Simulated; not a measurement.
# H_i (antibonding, by N) in Ca3Al2N4 (C2/c), charge 0, part 2 of 2

How does the lattice of Ca3Al2N4 (C2/c) respond to H_i (antibonding, by N) at charge 0, and which states lie at the filling edge? The model is a cell of 72 host atoms with 1 H put in.

Plane-wave PAW DFT, PBEsol and LDA; relaxation and single points of a defect supercell.

So far: Set-up; Relaxing the atoms, PBEsol.

## (2) Relaxing the atoms, PBEsol (continued)

Level of this step: plane-wave PAW DFT, PBEsol; relaxation of all atoms of a defect supercell; PAW set soft_1.

The steps of the relaxation:

| step | energy less that of the first step (eV) | largest force component (eV/Å) |
| --- | --- | --- |
| 1 | 0.0000 | 4.6568 |
| 2 | -1.9089 | 1.6101 |
| 3 | -2.3812 | 0.5363 |
| 4 | -2.5622 | 1.0197 |
| 5 | -2.6474 | 1.2832 |
| 6 | -2.7789 | 0.3833 |
| 7 | -2.8477 | 0.3965 |
| 8 | -2.9407 | 0.3949 |
| 9 | -3.0323 | 0.3644 |
| 10 | -3.0481 | 0.2702 |
| 11 | -3.0773 | 0.0890 |
| 12 | -3.0831 | 0.0294 |
| 13 | -3.0838 | 0.0072 |

The atoms that moved most (Å, from the sites as typed, ahead of the random displacement, the mean shift of all atoms taken out):

| atom | dx | dy | dz | length |
| --- | --- | --- | --- | --- |
| H73 | -0.583 | 0.806 | 0.411 | 1.076 |
| Ca3 | 0.011 | -0.003 | 0.259 | 0.259 |
| N41 | -0.051 | -0.097 | -0.184 | 0.214 |
| Ca21 | 0.097 | -0.007 | -0.016 | 0.098 |
| N51 | 0.031 | -0.043 | 0.075 | 0.092 |
| Al31 | -0.073 | -0.017 | -0.051 | 0.091 |
| Ca7 | -0.020 | -0.046 | -0.070 | 0.086 |
| Ca16 | 0.043 | -0.059 | 0.005 | 0.073 |

The largest force component ends at 0.0072 eV/Å, within the tolerance of 0.02 eV/Å. The energy fell by 3.08 eV, counted from the randomly displaced start.

Neighbours of H73 at the end:

| atom | distance (Å) |
| --- | --- |
| N41 | 1.090 |
| Ca21 | 2.227 |
| Ca20 | 2.274 |
| Ca3 | 2.281 |
| Al31 | 2.488 |
| Al25 | 2.571 |
| N71 | 3.038 |
| Ca13 | 3.173 |
| N56 | 3.215 |

## (3) Single point on the relaxed structure

The relaxed structure is kept and the sampling changed to a 2×2×2 shifted mesh. This run also reports how far each state near the gap is spread, and the spin density at the nuclei.

The sampling is now a 2×2×2 shifted mesh.

q0_M1.point/input.yaml reads:

```yaml
crystal:
  checkpoint: "../q0_M1.relax.run"
  host: checkpoint
basis:
  ecutwfc: 420
  xc_grid: 2
hamiltonian:
  xc: pbesol
  pseudopotentials: { kind: paw, paw: { folder: soft_1 }, xc_functional: pbe }
kpoints:
  mp_grid: { grid: [2, 2, 2], shift: [0.5, 0.5, 0.5] }
magnetization:
  spin_polarized: true
  initial_magnetization: 1
  spin_locking: { lock_magnetization: hard }
scf:
  occupations: { method: fermi_dirac, width: 0.01 }
  max_iter: 100
output:
  forces: true
  eigenvalues: true
  charged_corrections:
    epsilon: [[5.63, 0.0, 0.04], [0.0, 5.68, 0.0], [0.04, 0.0, 5.48]]
    static_epsilon: [[16.38, 0.0, -0.46], [0.0, 16.13, 0.0], [-0.46, 0.0, 22.65]]
    defect_position: [0.416075, 0.600323, 0.369555]
  eigenstates: { localisation: true }
  populations: true
  efg: {}
  band_densities: [{ bands: [v1, v1] }, { bands: [c1, c1] }]
  write_density: true
  write_potential: true
  volumetric_format: npy
checkpoint:
  read: "../q0_M1.relax.run"
  write: "../q0_M1.point.run"
  compress: false
  write_wavefunctions: false
  write_every: 100000
```

Started as:

```console
> dft run input.yaml --threads 4 --pin off --max-ram 7536MiB --backend cpu --events-out ev --progress --plain --runs-dir out
```

Numbers of over 12 decimals in the logs are rounded to 6 here.

Log:

```text
[...]
crystal.checkpoint: the structure is that of <dir>, a `relax` run, at its step 13: its result, under pbesol at a charge of 0 e; 73 atoms read, 0 with a starting moment; crystal.structure_sha256 for this input is
[...]
Crystal: 73 atoms, lattice volume = 943.400 Å³
Basis set: ecut = 420 eV, 18479 PW (Γ), exchange–correlation on 144×160×180 points (8 copies of the dense FFT grid, shifted against one another)
Bands: 298, of which v1, the nominal top of the filled ones, is band 225 counted from 1 (224 counted from 0)
Symmetry: 1 space group operations
[...]
k-points: 4 of 8 (time reversal used)
[...]
Stability of the state it starts from, as read at its close in the collinear treatment: not read negative (Ritz values of 1 − χ₀K, real part plus size of imaginary part, from 1.2 to 2.0, by its mixing steps under no symmetry); [...]
Starting moments: Σ|m| = 1 μB on 73 of 73 sites; this step starts from the density that it was given
[...]
iter 1 solved again at ethr=2.10e-6 eV; its pass at ethr=3.10e-3 eV (dr2=9.42e-3 eV) is discarded
[...]
SCF iter   8: F=-63655.650703 eV  HF=-63655.650703 eV  |F-HF|=5.21e-9  |Δ(HF+E_count)|=   1.93e-8  Δρ=5.56e-7 (↑5.56e-7 ↓5.09e-7)  dr2=1.07e-8  dr2_m=2.91e-10  M=1.000 μB ∫|m|=1.060 μB  ethr=1.39e-11  ⟨swp⟩=7.0  Hψ=11330  notcnv=0
SCF 1 converged in 8 iterations: F = -63655.650703 eV  dr2 = 1.07e-8
[...]
SCF converged after 8 iterations
[...]
Magnetization: 1.0000 μB (225.0000 up, 224.0000 down)
Absolute magnetization: 1.0616 μB (∫|ρ↑−ρ↓|, with the PAW one-centre terms)
[...]
Per-site moments (μB) at R_I (Å): [(0.00193872, 0.996823), (0.013457, 0.998993), (0.041079, 0.941057), [... 70 left out ...]
Free energy (F): -63655.650703 eV
[...]
Internal energy: -63655.650703 eV  (E = F + TS)
E sigma→0 (E₀):  -63655.650703 eV
Fermi energy:    11.013106 (↑ 11.080329, ↓ 9.770896) eV
[...]
--- Forces (eV/Å), atoms counted from 1 ---
  atom   1  Ca     0.00624184     0.00268793    -0.00648065
  atom   2  Ca    -0.00327053    -0.00099490     0.02270350
  atom   3  Ca     0.04822209     0.02119394    -0.03546351
  [... 9 atoms left out ...]
  atom  13  Ca    -0.01868896     0.00274894     0.01255357
  [... 6 atoms left out ...]
  atom  20  Ca     0.02775746    -0.03782237     0.01854965
  atom  21  Ca    -0.04102225     0.03048300     0.03051499
  [... 3 atoms left out ...]
  atom  25  Al     0.01991480     0.00968751    -0.01975544
  [... 5 atoms left out ...]
  atom  31  Al     0.04854568     0.00332983     0.01527671
  [... 9 atoms left out ...]
  atom  41  N     -0.01378917    -0.06084813    -0.10145188
  [... 14 atoms left out ...]
  atom  56  N      0.00866038    -0.00494091    -0.00097976
  [... 12 atoms left out ...]
  atom  69  N      0.01004764     0.00865982     0.00396297
  [... 3 atoms left out ...]
  atom  73  H      0.01285356     0.05114497     0.05679092
  max |Σ_I F_I| component: 2.13e-5 eV/Å
--- PAW observables at the nuclei: V_zz in 10²¹ V/m², potentials from the cell's mean, atoms counted from 1 ---
  [... 4 lines on atoms farther from the defect left out ...]
  atom   3  Ca V_zz =    +4.199298   η = 0.5379   by run symmetry: allowed
            electrostatic potential = -2216.903293 V   contact ρ = 41549.246656 e/Å³   contact ρ_s (e/Å³): all electrons +0.473074, valence +0.533570
  [... 18 lines on atoms farther from the defect left out ...]
  atom  13  Ca V_zz =    -2.988495   η = 0.7298   by run symmetry: allowed
[...]
atom  20  Ca V_zz =    +3.275282   η = 0.4440   by run symmetry: allowed
[...]
atom  21  Ca V_zz =    +4.208039   η = 0.2967   by run symmetry: allowed
[...]
atom  25  Al V_zz =    +2.560219   η = 0.2134   by run symmetry: allowed
[...]
atom  31  Al V_zz =    +2.138466   η = 0.2203   by run symmetry: allowed
[...]
atom  41  N  V_zz =    +5.160280   η = 0.2973   by run symmetry: allowed
[...]
atom  56  N  V_zz =    +1.370047   η = 0.8919   by run symmetry: allowed
[...]
atom  69  N  V_zz =    +1.302605   η = 0.9452   by run symmetry: allowed
[...]
atom  73  H  V_zz =    +2.144279   η = 0.0327   by run symmetry: allowed
[...]
--- Band table (eV; the first three rows and the last of 8) ---
[...]
[... further k-points left out ...]
--- Löwdin populations: 73 sites ---
  site symbol       q [e]    m [muB]
     0     Ca      8.3143     0.0008
     1     Ca      8.3140     0.0052
     2     Ca      8.3244     0.0333
  [... 9 atoms left out ...]
    12     Ca      8.2749     0.0022
  [... 6 atoms left out ...]
    19     Ca      8.3107     0.0181
    20     Ca      8.2993     0.0279
  [... 3 atoms left out ...]
    24     Al      2.3360     0.0109
  [... 5 atoms left out ...]
    30     Al      2.3394     0.0150
  [... 9 atoms left out ...]
    40      N      6.1170     0.1086
  [... 14 atoms left out ...]
    55      N      6.2874     0.0014
  [... 12 atoms left out ...]
    68      N      6.2998     0.0006
  [... 3 atoms left out ...]
    72      H      0.9543     0.1287
  spilling = 0.021157 (of n_electrons = 449.000000)
--- Band densities, each state counted as filled ---
  window                                       electrons  max residual (eV)  cut levels
  bands: [v1, v1]                    1.000000 + 1.000000             2.0e-4           0
  bands: [c1, c1]                    1.000000 + 1.000000             1.6e-4           0
```

Wall time 2.9 min (4 threads of Arm Neoverse V2, shared host); peak memory 5.4 GiB.

In the SCF lines HF is the Harris–Foulkes energy and dr2 the Hartree energy of the density residual, in eV; the loop may stop once dr2 is under the threshold and the program's other checks hold. Hψ counts applications of the Hamiltonian.

Under PBEsol at a 2×2×2 shifted mesh the largest force component on this structure is 0.10 eV/Å, so it isn't at rest in these settings.

From eigenstates.tsv, first k-point; energies on the run's zero. The participation number counts the atoms that a state is spread over, of 73; bands count from 0.

| spin | band | energy (eV) | occupation | participation | largest share on | share |
| --- | --- | --- | --- | --- | --- | --- |
| down | 218 | 8.141 | 1.00 | 35.8 | N53 | 0.06 |
| down | 219 | 8.179 | 1.00 | 34.7 | N46 | 0.07 |
| down | 220 | 8.199 | 1.00 | 33.1 | N61 | 0.06 |
| down | 221 | 8.216 | 1.00 | 31.9 | N70 | 0.06 |
| down | 222 | 8.283 | 1.00 | 29.9 | N45 | 0.07 |
| down | 223 | 8.328 | 1.00 | 25.1 | N69 | 0.08 |
| down | 224 | 11.149 | 0.00 | 46.2 | Ca2 | 0.04 |
| down | 225 | 11.490 | 0.00 | 40.2 | H73 | 0.05 |
| down | 226 | 11.633 | 0.00 | 43.8 | Ca16 | 0.04 |
| down | 227 | 11.690 | 0.00 | 39.9 | Ca2 | 0.06 |
| down | 228 | 11.717 | 0.00 | 48.3 | Ca4 | 0.05 |
| up | 219 | 8.175 | 1.00 | 35.1 | N46 | 0.07 |
| up | 220 | 8.193 | 1.00 | 33.3 | N55 | 0.06 |
| up | 221 | 8.212 | 1.00 | 31.7 | N70 | 0.06 |
| up | 222 | 8.278 | 1.00 | 29.8 | N71 | 0.07 |
| up | 223 | 8.324 | 1.00 | 25.0 | N69 | 0.08 |
| up | 224 | 10.813 | 1.00 | 14.6 | H73 | 0.20 |
| up | 225 | 11.283 | 0.00 | 43.5 | H73 | 0.05 |
| up | 226 | 11.562 | 0.00 | 42.9 | Ca7 | 0.04 |
| up | 227 | 11.622 | 0.00 | 44.1 | Ca16 | 0.05 |
| up | 228 | 11.696 | 0.00 | 52.0 | Ca2 | 0.04 |
| up | 229 | 11.721 | 0.00 | 42.2 | Ca13 | 0.05 |

Under PBEsol at the first k-point of a 2×2×2 shifted mesh, the highest filled state is spin up, spread over 15 of 73 atoms, and the lowest empty one, 0.34 eV above it, is spin down, spread over 46 of 73 atoms.

Valence electrons by atom (Löwdin), nearest atoms first, with the excess over far atoms of the same element, which can also hold differences between inequivalent host sites (the log counts sites from 0):

| atom | distance from the centre (Å) | electrons | excess |
| --- | --- | --- | --- |
| H73 | 1.08 | 0.954 | - |
| N41 | 1.09 | 6.117 | -0.184 |
| Ca21 | 1.74 | 8.299 | 0.001 |
| Ca13 | 2.17 | 8.275 | -0.024 |
| Al25 | 2.39 | 2.336 | -0.041 |
| N69 | 2.68 | 6.300 | -0.002 |
| Ca3 | 2.90 | 8.324 | 0.026 |
| Al31 | 3.01 | 2.339 | -0.038 |

The largest moments in the atoms' spheres: Ca3 0.04, Ca21 0.04, Ca20 0.04, N41 0.03, Ca7 0.02, H73 0.01 μB.

Isotropic hyperfine couplings from the contact spin densities (Fermi contact term with core polarisation, no dipolar part), the largest:

| atom | isotope | distance from the centre (Å) | contact spin density (e/Å³) | A (MHz) |
| --- | --- | --- | --- | --- |
| N41 | 14N | 1.09 | 0.797 | 38.2 |
| H73 | 1H | 1.08 | 0.0516 | 34.2 |
| Ca3 | 43Ca | 2.90 | 0.473 | -21.1 |
| Ca21 | 43Ca | 1.74 | 0.243 | -10.9 |
| Al37 | 27Al | 4.42 | 0.0552 | 9.5 |
| Ca20 | 43Ca | 3.07 | 0.194 | -8.6 |
| Al32 | 27Al | 5.51 | 0.0439 | 7.6 |
| N59 | 14N | 4.29 | 0.118 | 5.7 |
| N68 | 14N | 3.62 | 0.0640 | 3.1 |
| Ca7 | 43Ca | 4.25 | 0.0677 | -3.0 |

Spin density in the ac plane at fractional y = 0.600, through the centre, with atoms of Ca and Al and N and H within 0.45 Å of it.

Values in e/Å³, 13 rows by 16 columns, each cell a mean:
```
0.000 0.000 0.000 0.000 0.000 0.000 0.000 0.001 0.001 0.001 0.001 0.001 0.000 0.000 0.000 0.000
0.000 0.000 0.000 0.000 0.000 0.000 0.000 0.000 0.001 0.002 0.002 0.001 0.000 0.000 0.000 0.000
0.000 0.000 0.000 0.000 0.001 0.000 0.000 0.000 0.000 0.000 0.001 0.000 0.000 0.000 0.000 0.000
0.000 0.000 0.000 0.000 0.000 0.000 0.000 0.000 0.000 0.000 0.000 0.000 0.000 0.000 0.000 0.000
0.000 0.001 0.001 0.001 0.000 0.000 0.001 0.000 0.000 0.000 0.000 0.000 0.000 0.000 0.000 0.000
0.000 0.000 0.001 0.002 0.005 0.003 0.004 0.001 0.000 0.000 0.000 0.000 0.000 0.000 0.000 0.000
0.000 0.001 0.001 0.000 0.001 0.007 0.010 0.007 0.011 0.007 0.003 0.001 0.000 0.000 0.000 0.000
0.000 0.001 0.003 0.002 0.002 0.002 0.001 0.016 0.054 0.054 0.032 0.011 0.001 0.000 0.000 0.000
0.001 0.001 0.001 0.000 0.001 0.000 0.002 0.006 0.033 0.078 0.063 0.027 0.003 0.002 0.002 0.000
0.004 0.002 0.000 0.001 0.000 0.002 0.001 0.004 0.004 0.009 0.023 0.018 0.004 0.003 0.005 0.003
0.004 0.004 0.001 0.001 0.001 0.000 0.001 0.000 0.001 0.001 0.000 0.001 0.001 0.000 0.000 0.001
0.001 0.001 0.001 0.000 0.000 0.000 0.000 0.000 0.000 0.000 0.000 0.000 0.000 0.000 0.000 0.000
0.000 0.000 0.000 0.000 0.000 0.000 0.001 0.000 0.000 0.000 0.000 0.000 0.000 0.000 0.000 0.000
```
Columns run along a (9.9 Å), rows up along c (13.3 Å). Atoms in or near the plane, at fractional coordinates: Ca at (0.17, 0.43), Ca at (0.17, 0.93), Ca at (0.39, 0.47), Ca at (0.40, 0.96), Al at (0.46, 0.16), Al at (0.45, 0.66), N at (0.90, 0.28), N at (0.89, 0.79), H at (0.53, 0.35).

Valence density in the ac plane at fractional y = 0.600, through the centre, with atoms of Ca and Al and N and H within 0.45 Å of it. It is the smooth field of the valence electrons, not physical close to the nuclei.

Values in e/Å³, 13 rows by 16 columns, each cell a mean:
```
0.2 0.9 2.8 1.6 0.2 0.7 2.2 1.2 0.1 0.1 0.1 0.1 0.1 0.1 0.2 0.3
0.1 0.3 2.3 3.4 0.9 0.2 0.3 0.4 0.2 0.1 0.0 0.1 0.2 0.4 0.3 0.1
0.2 0.2 0.3 0.5 0.3 0.2 0.4 1.0 0.7 0.2 0.1 0.1 0.3 1.7 2.6 1.0
0.3 0.2 0.5 1.2 1.1 0.4 0.2 0.3 0.3 0.2 0.1 0.1 0.1 0.4 1.3 1.1
0.1 0.1 0.1 0.3 0.5 0.4 0.2 0.2 0.2 0.2 0.1 0.1 0.1 0.3 0.3 0.2
0.2 0.1 0.1 0.1 0.3 1.0 0.7 0.2 0.3 0.3 0.1 0.1 0.1 0.7 1.5 0.8
0.3 0.5 0.7 0.2 0.2 1.6 3.1 1.0 0.1 0.1 0.1 0.1 0.1 0.2 0.8 0.9
0.1 0.9 4.2 3.6 0.6 0.1 0.3 0.3 0.2 0.1 0.1 0.1 0.1 0.1 0.1 0.1
0.1 0.1 0.6 1.3 0.5 0.2 0.4 0.6 0.6 0.3 0.1 0.1 0.3 1.0 1.2 0.3
0.4 0.2 0.4 0.8 0.6 0.2 0.3 0.5 0.4 0.2 0.1 0.1 0.2 1.0 2.7 1.7
0.3 0.2 0.3 0.9 1.1 0.5 0.2 0.1 0.2 0.1 0.1 0.1 0.1 0.2 0.4 0.5
0.1 0.1 0.1 0.1 0.2 0.2 0.2 0.2 0.3 0.2 0.1 0.1 0.1 0.5 0.7 0.4
0.3 0.1 0.1 0.1 0.3 1.8 2.2 0.5 0.2 0.3 0.2 0.1 0.1 0.5 1.6 1.2
```
Columns run along a (9.9 Å), rows up along c (13.3 Å). Atoms in or near the plane, at fractional coordinates: Ca at (0.17, 0.43), Ca at (0.17, 0.93), Ca at (0.39, 0.47), Ca at (0.40, 0.96), Al at (0.46, 0.16), Al at (0.45, 0.66), N at (0.90, 0.28), N at (0.89, 0.79), H at (0.53, 0.35).

Electrostatic potential energy in the ac plane at fractional y = 0.600, through the centre, with atoms of Ca and Al and N and H within 0.45 Å of it. With pseudopotentials it is smooth inside the atoms' cores, unlike the true potential.

Values in eV, 13 rows by 16 columns, each cell a mean:
```
  9  -6 -24 -13   3  -3 -20 -12   6  11  11   9   7   8  10  11
 11   4 -18 -29  -7   9  10   8  10  10  11  12  11   9  10  12
  8   6   8   6   7   8   8   1   7  11   8   9  11 -12 -25   1
  7  -2   0  -4  -2   3  -3   2   3  10   8   5   7   7  -6  -1
  8   9   8   9   8   9   2   2  -3   7  11  10  10   7   0   1
  9  11  12  10   4  -8  -3   7   9  11  12  12  12   7 -10   1
  9   2  -3   5   4 -16 -31  -9   9  12  11   9   8   9   4   3
 10  -6 -33 -29  -2   7   4   3   8  12  12  11   9   9  10  11
 10   8   0 -10  -1   9  10   7  -1   6  11  12  12   1  -3  10
  6   0   5   4   7   6   1   3   8   9   9   9  11  -1 -26 -12
  9   3   2   2  -2   5  -2   5  -2   8  10   9   9   6   2   4
  7  11  11  11   9   8   6   2   1   8  12  12  12   9   0   1
 10   9   9  10   3 -19 -20   1  10  12  12  10  10   9 -10  -3
```
Columns run along a (9.9 Å; values clipped at the 3rd and 97th percentile), rows up along c (13.3 Å). Atoms in or near the plane, at fractional coordinates: Ca at (0.17, 0.43), Ca at (0.17, 0.93), Ca at (0.39, 0.47), Ca at (0.40, 0.96), Al at (0.46, 0.16), Al at (0.45, 0.66), N at (0.90, 0.28), N at (0.89, 0.79), H at (0.53, 0.35).

## (4) Single point, LDA

LDA on the same structure is run to see how far the result rests on the functional, though not on the errors that semilocal functionals share; the sampling changes too, to one point at (¼, ¼, ¼), so differences hold both changes.

The sampling is now one point at (¼, ¼, ¼).

q0_M1.lda/input.yaml reads:

```yaml
crystal:
  checkpoint: "../q0_M1.relax.run"
  host: checkpoint
basis:
  ecutwfc: 420
  xc_grid: 2
hamiltonian:
  xc: lda
  pseudopotentials: { kind: paw, paw: { folder: soft_1 }, xc_functional: pbe }
kpoints:
  mp_grid: { grid: [1, 1, 1], shift: [0.25, 0.25, 0.25] }
magnetization:
  spin_polarized: true
  initial_magnetization: 1
  spin_locking: { lock_magnetization: hard }
scf:
  occupations: { method: fermi_dirac, width: 0.01 }
  max_iter: 100
output:
  forces: true
  eigenvalues: true
  charged_corrections:
    epsilon: [[5.63, 0.0, 0.04], [0.0, 5.68, 0.0], [0.04, 0.0, 5.48]]
    static_epsilon: [[16.38, 0.0, -0.46], [0.0, 16.13, 0.0], [-0.46, 0.0, 22.65]]
    defect_position: [0.416075, 0.600323, 0.369555]
checkpoint:
  write: "../q0_M1.lda.run"
  compress: false
  write_wavefunctions: false
  write_every: 100000
```

Log:

```text
[...]
Crystal: 73 atoms, lattice volume = 943.400 Å³
Basis set: ecut = 420 eV, 18479 PW (Γ), exchange–correlation on 144×160×180 points (8 copies of the dense FFT grid, shifted against one another)
Bands: 298, of which v1, the nominal top of the filled ones, is band 225 counted from 1 (224 counted from 0)
Symmetry: 1 space group operations
[...]
k-points: 1
[...]
Starting moments: Σ|m| = 1 μB on 73 of 73 sites
[...]
SCF iter   1: F=—  HF=-62841.458257 eV  |F-HF|=—  |Δ(HF+E_count)|=         —  Δρ=2.97e-2 (↑2.91e-2 ↓2.97e-2)  dr2=5.41e1  dr2_m=8.96e-3  M=1.000 μB ∫|m|=1.003 μB  β_m=0.30  ethr=3.10e-3  ⟨swp⟩=7.0  Hψ=2586  notcnv=0  defer=74
[...]
Fermi energy:    10.732664 (↑ 10.831652, ↓ 9.494631) eV
[...]
--- Forces (eV/Å), atoms counted from 1 ---
  atom   1  Ca     0.00299057    -0.03186152    -0.00014804
  atom   2  Ca     0.00216473    -0.03091141     0.01306835
  atom   3  Ca    -0.03737747    -0.04606710     0.10026173
  [... 9 atoms left out ...]
  atom  13  Ca     0.00034893     0.00083665    -0.01673844
  [... 6 atoms left out ...]
  atom  20  Ca    -0.02741135     0.09328507    -0.03934169
  atom  21  Ca     0.08238362    -0.04564683    -0.04843378
  [... 3 atoms left out ...]
  atom  25  Al    -0.01978515    -0.06436901     0.01090376
  [... 5 atoms left out ...]
  atom  31  Al    -0.03563628     0.02575207    -0.04136799
  [... 9 atoms left out ...]
  atom  41  N     -0.08231859     0.02189770     0.10400946
  [... 14 atoms left out ...]
  atom  56  N     -0.03189003    -0.05874055    -0.05646587
  [... 12 atoms left out ...]
  atom  69  N      0.01667920    -0.04346499     0.05041342
  [... 3 atoms left out ...]
  atom  73  H     -0.02612804    -0.05032797    -0.05637454
  max |Σ_I F_I| component: 1.70e-5 eV/Å
--- Band table (eV) ---
[...]
[key lines of the parts left out:]
SCF converged after 12 iterations
Magnetization: 1.0000 μB (225.0000 up, 224.0000 down)
Free energy (F): -62820.920726 eV
```

Run time: 42 s. Hardware: 4 threads; peak memory 2.8 GiB.

Under LDA at one point at (¼, ¼, ¼) the largest force component on this structure is 0.18 eV/Å, so it isn't at rest in these settings. Filled and empty levels lie 0.24 eV apart, against 0.36 eV under PBEsol at the same k-points.

The atoms' spheres hold 0.30 of the 1 μB, none over 0.04 μB.

From the caveats of place-levels on the PBEsol run of this state at a 2×2×2 shifted mesh, each cut to its opening words:

- charge 0 (1 μB): its displacements don't fall off away from the defect: farther atoms stand 0.017 Å off the host's places

## (5) Results

* charge: 0
* total moment: 1.00 μB, locked in the input
* energy gained in the first finished relaxation of this state as set up: 3.08 eV, from the start as set up
* largest displacement from the places given at the start (PBEsol): 1.08 Å
* neighbours of H73 (PBEsol): N 1.09, Ca 2.23, Ca 2.27, Ca 2.28, Al 2.49, Al 2.57 Å
* highest filled state at the first k-point: spin up, spread over 15 of 73 atoms
* lowest empty state at the first k-point: 0.34 eV above it, spin down, spread over 46 of 73 atoms
* largest contact hyperfine coupling: 38 MHz (14N, N41)

What this shows: At charge 0 the cell relaxes by 3.08 eV from its start (a figure that depends in part on that start) in its first finished relaxation; after the last one (PBEsol) atoms stand up to 1.08 Å from the places given at the start; at the first k-point the highest filled state is spread over 15 of 73 atoms and the lowest empty one lies 0.34 eV above it. place-levels (PBEsol) holds charge 0 at 1 μB, and puts (+1/0) at 2.32 eV (no change of the lowest state) and (0/−1) at 0.71 eV (no change of the lowest state) above the valence top, with a gap of 2.49 eV. The energy fell by 3.084 eV from the randomly displaced start; against the sites as typed, H73 ends farthest off, by 1.08 Å, once the mean shift is taken out. H73 ends 1.08 Å from where it was put, so the defect's name tells the start alone. Under PBEsol at a 2×2×2 shifted mesh the largest force component on this structure is 0.10 eV/Å, so it isn't at rest in these settings. Keep in mind: PBEsol makes the gap too small and tends to spread out bound carriers; force components of up to 0.10 eV/Å remain in a run at the final settings.

[Logs are printed without paths, hosts, clocks, repeated set-up lines and the standing remarks that a program may print on its own settings, such as how far it seeks lower states.]

[Hosts, paths, dates, database ids (printed as entryN), source tags and the programs' standing remarks are cut or masked in the printed files.]

[A defect's name tells the site on which it was built; relaxed atoms can leave that site.]

[For some hosts the program warned that the k-mesh of the response run may be too coarse for force constants and the static dielectric constant; such warnings are not shown here.]
